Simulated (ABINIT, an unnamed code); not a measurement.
# Excitons of CdTe (F-43m) on ever denser meshes, part 2 of 3

Aim: the absorption spectrum of CdTe (F-43m) with electron-hole interaction, and what each part of the kernel does.

ABINIT 10.8.3 and the unnamed code; PBE and many-body steps on it, plane waves. Known limits of the many-body steps: not at the basis limit; mesh may overstate the screening; no spin-orbit coupling; coarse k mesh; bindings not settled in the k mesh.

So far. Step 5 (Excitons): The lowest state lies at 1.441 eV, 0.093 eV under the direct gap. Step 6 (Triplet (no exchange term)): The lowest triplet lies at 1.427 eV; without spin-orbit coupling triplets are dark, so no spectrum is read.

## 7. Beyond Tamm-Dancoff

Level of this step: Bethe-Salpeter equation on PBE with a scissors shift, plane waves, norm-conserving pseudopotentials (ABINIT).

run.abi reads:

```
acell 3*1.0 Angstrom
rprim 
  0.000000000000 3.240000000000 3.240000000000
  3.240000000000 0.000000000000 3.240000000000
  3.240000000000 3.240000000000 0.000000000000
ntypat 2
znucl 48 52
natom 2
typat 1 2
xred 
  0.000000000000 0.000000000000 0.000000000000
  0.250000000000 0.250000000000 0.250000000000
pp_dirpath "pseudos"
pseudos "Cd.upf, Te.upf"
ecut 47
ngkpt 4 4 4
nshiftk 1
shiftk 0 0 0
kptopt 1
chksymbreak 0
istwfk *1
occopt 1
irdwfk 1
optdriver 99
bs_calctype 1
mbpt_sciss 0.764 eV
bs_loband 20
nband 24
bs_exchange_term 1
bs_coulomb_term 11
bs_coupling 1
bs_algorithm 1
bs_freq_mesh 0 6 0.05 eV
zcut 0.15 eV
ecuteps 4
ecutwfn 23.5
inclvkb 2
irdscr 1
indata_prefix "in"
outdata_prefix "out"
tmpdata_prefix "tmp"
```

Started as:

```console
$ OMP_NUM_THREADS=1 mpirun -n 8 abinit run.abi > log
```

Numbers of over 12 decimals in the logs are rounded to 6 here.

What it wrote:

```text
.Version 10.8.3 of ABINIT. v10.8.2 released Aug 2026.

 Symmetries : space group F-4 3 m (#216); Bravais cF (face-center cubic)
[... echo of the input left out ...]
== DATASET  1 ==================================================================
-   mpi_nproc: 8, omp_nthreads: 1 (-1 if OMP is not activated)

--- !DatasetInfo
iteration_state: {dtset: 1, }
dimensions: {natom: 2, nkpt: 8, mband: 24, nsppol: 1, nspinor: 1, nspden: 1, mpw: 2525, }
cutoff_energies: {ecut:  23.5, pawecutdg:  -1.0, }
electrons: {nelect:   4.40000000E+01, charge:   0.00000000E+00, occopt:   1.00000000E+00, tsmear:   1.00000000E-02, }

 Exciton: Calculation of dielectric properties by solving the Bethe-Salpeter equation
 in frequency domain and reciprocal space on a transitions basis set.
 Based on a program developed by L. Reining, V. Olevano, F. Sottile,
 S. Albrecht, and G. Onida. Incorporated in ABINIT by M. Giantomassi.

.Using double precision arithmetic ; gwpc =  8

[... cell and pseudopotentials left out ...]
--------------------------------------------------------------------------------

 ==== K-mesh for the wavefunctions ====
 Number of points in the irreducible wedge :     8
[... list of points left out ...]
 Together with 24 symmetry operations and time-reversal symmetry
 yields    64 points in the full Brillouin Zone.

 ==== Q-mesh for the screening function ====
 Number of points in the irreducible wedge :     8
[... list of points left out ...]
 Together with 24 symmetry operations and time-reversal symmetry
 yields    64 points in the full Brillouin Zone.

 vcoul_init : cutoff-mode = AUXILIARY_FUNCTION
 q-points for optical limit:   1
     1)      0.000010    0.000020    0.000030
 setmesh: FFT mesh size selected  =    27x   27x   27
[...]
q = (  1.125209  0.000000  0.000000) [r.l.u.]
 q = (  0.000000  1.125209  0.000000) [r.l.u.]
 q = (  0.000000  0.000000  1.125209) [r.l.u.]
 q = (  0.000000  0.974460  0.974460) [r.l.u.]
 q = (  0.974460  0.000000  0.974460) [r.l.u.]
 q = (  0.974460  0.974460  0.000000) [r.l.u.]
 Number of electrons calculated from density =   43.9149; Expected =   44.0000
 average of density, n =  0.095664
 r_s =    1.3564
 omega_plasma =   29.8353 [eV]

. Writing resonant excitonic Hamiltonian on file out_BSR; file size=   0.00 [Gb].
. Writing coupling excitonic Hamiltonian on file out_BSC; file size=   0.00 [Gb].
. Direct diagonalization of the full excitonic Hamiltonian, Matrix size= 768
. Using LAPACK sequential version to solve FHv = ev with H positive definite.
 First excitonic eigenvalue:    1.44 [eV].
 Last  excitonic eigenvalue:   10.33 [eV].

 GW  direct gap       1.53  0.00 [eV]
 EXC direct gap       1.44  0.00 [eV]
 EXC binding energy   0.09  0.00 [eV]

 Excitonic eigenvalues up to the GW energy gap [eV]
385 (  1.44  0.00)
386 (  1.44  0.00)
387 (  1.44  0.00)

 Macroscopic dielectric function:
 omega [eV] <KS_RPA_nlf>  <GW_RPA_nlf>  <BSE>
   0.0000  25.0203   0.0000  15.8855   0.0000  17.2936  -0.0000
   0.0500  25.0765   0.3949  15.8948   0.0574  17.3058   0.0764
   0.1000  25.2471   0.8075  15.9225   0.1154  17.3426   0.1538
[...]
0.4000  29.2601   5.2805  16.5108   0.5188  18.1280   0.7035
   0.4500  30.5875   6.9597  16.6896   0.6042  18.3691   0.8236

 Writing KS-RPA macroscopic dielectric function without local fields to file: out_RPA_NLF_MDF
 Writing GW-RPA macroscopic dielectric function without local fields to file: out_GW_NLF_MDF
 Writing EXC Macroscopic dielectric function to file: out_EXC_MDF

== END DATASET(S) ==============================================================
================================================================================

 -outvars: echo values of variables after computation  --------
           etotal      0.0000000000E+00
            nband          24
             nkpt           8
          spgroup         216
 [... the other variables as echoed above ...]

 Calculation completed.
```

On 8 MPI ranks of Arm Neoverse N1, shared host.

Numbers from this step:

* direct gap of the transition levels: 1.534 eV
* transitions in the window: 384
* lowest state: 1.44 eV
* binding of the lowest state below the direct gap: 0.09400 eV
* Coulomb term of one mesh cell: 0.09698 eV

The binding is 0.97 times the screened Coulomb term of one mesh cell (0.10 eV), so it is not shown settled.

The lowest state lies at 1.440 eV, 0.094 eV under the direct gap.

## 8. Dielectric constant by perturbation theory

This step: unnamed code; DFT, PBE, linear response to an electric field, plane waves, PAW.

The response to a uniform field gives ε∞, a yardstick for the screening that GW builds on its mesh.

input.yaml reads:

```yaml
crystal:
  lattice:
    - [0.0, 3.24, 3.24]
    - [3.24, 0.0, 3.24]
    - [3.24, 3.24, 0.0]
  atoms:
    - { symbol: Cd, position: [0.0, 0.0, 0.0] }
    - { symbol: Te, position: [0.25, 0.25, 0.25] }
kpoints:
  mp_grid: { grid: [6, 6, 6] }
hamiltonian:
  xc: pbe
scf:
  occupations: { method: fixed }
dielectric: {}
```

Started as:

```console
$ dft run input.yaml --threads 8 --pin off --max-ram 18432MiB --backend cpu --events-out ev --progress --plain --runs-dir out
```

What it wrote:

```text
Engine: dft, aarch64-unknown-linux-gnu
Pseudopotentials: kind: paw
Pseudopotential: Cd, paw, valence charge 20, recommended cutoff 420 eV (normal), Cd.paw
Pseudopotential: Te, paw, valence charge 16, recommended cutoff 420 eV (normal), Te.paw
Functional definition: PBE
  parameter kappa = 0.804
  parameter beta = 0.066725
  exchange = pbe_x(kappa = kappa, mu = beta*pi^2/3)
  correlation = pbe_c(beta = beta)
[...]
site 0:
         2.18117    0.00000   -0.00000
         0.00000    2.18117   -0.00000
         0.00000    0.00000    2.18117
    site 1:
        -2.18117   -0.00000    0.00000
        -0.00000   -2.18117    0.00000
        -0.00000   -0.00000   -2.18117
  Z* charge neutrality: 6.004e-4 e pre-enforcement
  solved inside a basis spanned on kpoints, on 8×8×8 k-points transformed towards the longest dipole: ε∞ is read to err by 2.4e-2, Z* by 2.1e-2 e (field_mesh: kpoints solves on kpoints); Z* is corrected for what the basis lacks
[key lines of the parts left out:]
SCF converged after 8 iterations
Free energy (F): -15235.299525 eV
Fermi energy:    7.470157 eV
```

It took 20 s on 8 threads; peak memory 0.6 GiB.

The field response gives a mean ε∞ of 8.67, which the model screening below takes as its input.

## 9. Model screening

This step: ABINIT 10.8.3; Bethe-Salpeter equation on PBE with a scissors shift, plane waves, norm-conserving pseudopotentials.

Changes to run.abi since step 7:

```diff
@@ -27,8 +27,8 @@
 bs_loband 20
-nband 24
+nband 26
 bs_exchange_term 1
-bs_coulomb_term 11
-bs_coupling 1
-bs_algorithm 1
-bs_freq_mesh 0 6 0.05 eV
+bs_coulomb_term 21
+bs_coupling 0
+bs_algorithm 2
+bs_freq_mesh 0 8 0.05 eV
 zcut 0.15 eV
@@ -37,3 +37,6 @@
 inclvkb 2
-irdscr 1
+mdf_epsinf 8.67
+irdden 1
+bs_haydock_niter 300
+bs_haydock_tol -0.02 0
 indata_prefix "in"
```

Started as:

```console
$ OMP_NUM_THREADS=1 mpirun -n 8 abinit run.abi > log
```

What it wrote:

```text
.Version 10.8.3 of ABINIT. v10.8.2 released Aug 2026.

 Symmetries : space group F-4 3 m (#216); Bravais cF (face-center cubic)
[... echo of the input left out ...]
== DATASET  1 ==================================================================
-   mpi_nproc: 8, omp_nthreads: 1 (-1 if OMP is not activated)

--- !DatasetInfo
iteration_state: {dtset: 1, }
dimensions: {natom: 2, nkpt: 8, mband: 26, nsppol: 1, nspinor: 1, nspden: 1, mpw: 2525, }
cutoff_energies: {ecut:  23.5, pawecutdg:  -1.0, }
[...]
0.0500  25.8973   0.3953  16.6274   0.0576  19.5913   0.1083
   0.1000  26.0681   0.8081  16.6553   0.1159  19.6428   0.2184
[...]
0.4000  30.0843   5.2831  17.2457   0.5206  20.7631   1.0441
   0.4500  31.4126   6.9626  17.4252   0.6062  21.1150   1.2396

== END DATASET(S) ==============================================================
================================================================================

 -outvars: echo values of variables after computation  --------
           etotal      0.0000000000E+00
            nband          26
             nkpt           8
          spgroup         216
 [... the other variables as echoed above ...]

 Calculation completed.
```

Numbers from this step:

```yaml
direct_gap_of_the_transition_levels: 1.534 eV
transitions_in_the_window: 768
coulomb_term_of_one_mesh_cell: 0.2889 eV
```

## 10. Empty states on the mesh, 6×6×6 mesh, 36 bands

This step: DFT, PBE, plane waves, norm-conserving pseudopotentials.

run.abi reads:

```
acell 3*1.0 Angstrom
rprim 
  0.000000000000 3.240000000000 3.240000000000
  3.240000000000 0.000000000000 3.240000000000
  3.240000000000 3.240000000000 0.000000000000
ntypat 2
znucl 48 52
natom 2
typat 1 2
xred 
  0.000000000000 0.000000000000 0.000000000000
  0.250000000000 0.250000000000 0.250000000000
pp_dirpath "pseudos"
pseudos "Cd.upf, Te.upf"
ecut 47
ngkpt 6 6 6
nshiftk 1
shiftk 0.11 0.21 0.31
kptopt 3
chksymbreak 0
iscf -2
irdden 1
istwfk *1
nband 36
nbdbuf 4
tolwfr 1e-09
nstep 60
prtvol 0
indata_prefix "in"
outdata_prefix "out"
tmpdata_prefix "tmp"
```

What it wrote:

```text
.Version 10.8.3 of ABINIT. v10.8.2 released Aug 2026.

 Symmetries : space group F-4 3 m (#216); Bravais cF (face-center cubic)
[... echo of the input left out ...]
== DATASET  1 ==================================================================
-   mpi_nproc: 8, omp_nthreads: 1 (-1 if OMP is not activated)

--- !DatasetInfo
iteration_state: {dtset: 1, }
dimensions: {natom: 2, nkpt: 216, mband: 36, nsppol: 1, nspinor: 1, nspden: 1, mpw: 7089, }
cutoff_energies: {ecut:  47.0, pawecutdg:  -1.0, }
[...]
-0.10606   -0.09671   -0.09668    0.18858    0.19674    0.19755    0.23555    0.36605
   0.36937    0.37022    0.47684    0.53341    0.54361    0.56999    0.57077    0.58184
   0.66516    0.88940    0.89331    0.89452
 prteigrs : prtvol=0 or 1, do not print more k-points.

== END DATASET(S) ==============================================================
================================================================================

 -outvars: echo values of variables after computation  --------
            nband          36
             nkpt         216
          spgroup         216
 [... the other variables as echoed above ...]

 Calculation completed.
```

Numbers from this step:

```yaml
gap: 1.034 eV
k_of_the_valence_top: 0.0183, 0.035, 0.0517
k_of_the_conduction_bottom: 0.0183, 0.035, 0.0517
least_direct_gap: 1.034 eV
k_points_computed: 216
lowest_point_of_the_top_converged_band_above_the_valence_top: 10.46 eV
```

On this mesh the gap is 1.034 eV.

## 11. Denser, shifted k mesh (6×6×6)

This step: Bethe-Salpeter equation on PBE with a scissors shift, plane waves, norm-conserving pseudopotentials.

Changes to run.abi since step 10:

```diff
@@ -20,10 +20,23 @@
 chksymbreak 0
-iscf -2
+istwfk *1
+occopt 1
+irdwfk 1
+optdriver 99
+bs_calctype 1
+mbpt_sciss 0.764 eV
+bs_loband 20
+nband 26
+bs_exchange_term 1
+bs_coulomb_term 21
+bs_coupling 0
+bs_algorithm 2
+bs_freq_mesh 0 8 0.05 eV
+zcut 0.15 eV
+ecuteps 3
+ecutwfn 23.5
+inclvkb 2
+mdf_epsinf 8.67
 irdden 1
-istwfk *1
-nband 36
-nbdbuf 4
-tolwfr 1e-09
-nstep 60
-prtvol 0
+bs_haydock_niter 300
+bs_haydock_tol -0.02 0
 indata_prefix "in"
```

What it wrote:

```text
.Version 10.8.3 of ABINIT. v10.8.2 released Aug 2026.

 Symmetries : space group F-4 3 m (#216); Bravais cF (face-center cubic)
[... echo of the input left out ...]
== DATASET  1 ==================================================================
-   mpi_nproc: 8, omp_nthreads: 1 (-1 if OMP is not activated)

--- !DatasetInfo
iteration_state: {dtset: 1, }
dimensions: {natom: 2, nkpt: 216, mband: 26, nsppol: 1, nspinor: 1, nspden: 1, mpw: 2532, }
cutoff_energies: {ecut:  23.5, pawecutdg:  -1.0, }
[...]
0.0500   9.4091   0.0249   7.6885   0.0079   8.4098   0.0116
   0.1000   9.4209   0.0502   7.6924   0.0158   8.4155   0.0233
[...]
0.4000   9.6774   0.2429   7.7719   0.0662   8.5332   0.0995
   0.4500   9.7579   0.2903   7.7951   0.0756   8.5680   0.1142

== END DATASET(S) ==============================================================
================================================================================

 -outvars: echo values of variables after computation  --------
           etotal      0.0000000000E+00
            nband          26
             nkpt         216
          spgroup         216
 [... the other variables as echoed above ...]

 Calculation completed.
```

Numbers from this step:

```yaml
direct_gap_of_the_transition_levels: 1.798 eV
transitions_in_the_window: 2592
coulomb_term_of_one_mesh_cell: 0.1926 eV
```

## 12. Empty states on the mesh, 8×8×8 mesh, 36 bands

This step: DFT, PBE, plane waves, norm-conserving pseudopotentials.

run.abi reads:

```
acell 3*1.0 Angstrom
rprim 
  0.000000000000 3.240000000000 3.240000000000
  3.240000000000 0.000000000000 3.240000000000
  3.240000000000 3.240000000000 0.000000000000
ntypat 2
znucl 48 52
natom 2
typat 1 2
xred 
  0.000000000000 0.000000000000 0.000000000000
  0.250000000000 0.250000000000 0.250000000000
pp_dirpath "pseudos"
pseudos "Cd.upf, Te.upf"
ecut 47
ngkpt 8 8 8
nshiftk 1
shiftk 0.11 0.21 0.31
kptopt 3
chksymbreak 0
iscf -2
irdden 1
istwfk *1
nband 36
nbdbuf 4
tolwfr 1e-09
nstep 60
prtvol 0
indata_prefix "in"
outdata_prefix "out"
tmpdata_prefix "tmp"
```

What it wrote:

```text
.Version 10.8.3 of ABINIT. v10.8.2 released Aug 2026.

 Symmetries : space group F-4 3 m (#216); Bravais cF (face-center cubic)
[... echo of the input left out ...]
== DATASET  1 ==================================================================
-   mpi_nproc: 8, omp_nthreads: 1 (-1 if OMP is not activated)

--- !DatasetInfo
iteration_state: {dtset: 1, }
dimensions: {natom: 2, nkpt: 512, mband: 36, nsppol: 1, nspinor: 1, nspden: 1, mpw: 7091, }
cutoff_energies: {ecut:  47.0, pawecutdg:  -1.0, }
[...]
-0.10615   -0.09670   -0.09669    0.19224    0.19738    0.19784    0.23217    0.36691
   0.36880    0.36929    0.47496    0.53792    0.54472    0.56938    0.56988    0.57718
   0.66258    0.89231    0.89453    0.89520
 prteigrs : prtvol=0 or 1, do not print more k-points.

== END DATASET(S) ==============================================================
================================================================================

 -outvars: echo values of variables after computation  --------
            nband          36
             nkpt         512
          spgroup         216
 [... the other variables as echoed above ...]

 Calculation completed.
```

This step gave:

* gap: 0.9342 eV
* k of the valence top: 0.0138, 0.0263, 0.0388
* k of the conduction bottom: 0.0138, 0.0263, 0.0388
* least direct gap: 0.9342 eV
* k points computed: 512
* lowest point of the top converged band, above the valence top: 10.32 eV

On this mesh the gap is 0.934 eV.

## 13. Denser, shifted k mesh (8×8×8)

This step: Bethe-Salpeter equation on PBE with a scissors shift, plane waves, norm-conserving pseudopotentials.

Changes to run.abi since step 12:

```diff
@@ -20,10 +20,23 @@
 chksymbreak 0
-iscf -2
+istwfk *1
+occopt 1
+irdwfk 1
+optdriver 99
+bs_calctype 1
+mbpt_sciss 0.764 eV
+bs_loband 20
+nband 26
+bs_exchange_term 1
+bs_coulomb_term 21
+bs_coupling 0
+bs_algorithm 2
+bs_freq_mesh 0 8 0.05 eV
+zcut 0.15 eV
+ecuteps 3
+ecutwfn 23.5
+inclvkb 2
+mdf_epsinf 8.67
 irdden 1
-istwfk *1
-nband 36
-nbdbuf 4
-tolwfr 1e-09
-nstep 60
-prtvol 0
+bs_haydock_niter 300
+bs_haydock_tol -0.02 0
 indata_prefix "in"
```

What it wrote:

```text
.Version 10.8.3 of ABINIT. v10.8.2 released Aug 2026.

 Symmetries : space group F-4 3 m (#216); Bravais cF (face-center cubic)
[... echo of the input left out ...]
== DATASET  1 ==================================================================
-   mpi_nproc: 8, omp_nthreads: 1 (-1 if OMP is not activated)

--- !DatasetInfo
iteration_state: {dtset: 1, }
dimensions: {natom: 2, nkpt: 512, mband: 26, nsppol: 1, nspinor: 1, nspden: 1, mpw: 2529, }
cutoff_energies: {ecut:  23.5, pawecutdg:  -1.0, }
[...]
0.0500   8.9734   0.0223   7.3936   0.0071   8.0402   0.0101
   0.1000   8.9839   0.0451   7.3971   0.0141   8.0452   0.0202
[...]
0.4000   9.2137   0.2234   7.4683   0.0594   8.1471   0.0859
   0.4500   9.2862   0.2697   7.4892   0.0677   8.1771   0.0984

== END DATASET(S) ==============================================================
================================================================================

 -outvars: echo values of variables after computation  --------
           etotal      0.0000000000E+00
            nband          26
             nkpt         512
          spgroup         216
 [... the other variables as echoed above ...]

 Calculation completed.
```

This step gave:

| Quantity | Value |
| --- | --- |
| direct gap of the transition levels | 1.698 eV |
| transitions in the window | 6144 |
| Coulomb term of one mesh cell | 0.1445 eV |

[end of part 2 of 3]

[Paths, hosts, dates, memory and timing lines, banners, echoed tables and standing remarks are left out of the program output.]

[Logs are printed without paths, hosts, clocks, repeated set-up lines and the standing remarks that a program may print on its own settings, such as how far it seeks lower states.]

[Runs of the session that timed out or met a known fault of the program may be left out.]

[Hosts, paths, dates, database ids (printed as entryN), source tags and the programs' standing remarks are cut or masked in the printed files.]

[G0W0 gaps are taken among the corrected bands and points alone; a level outside them can change the order at an edge.]

[Where the unnamed code stands beside ABINIT at settings called matched, ABINIT's density can come from a denser mesh and the files from another edition; pairs whose starting gaps differed by over 0.03 eV were left out, so agreement reads better than it is.]
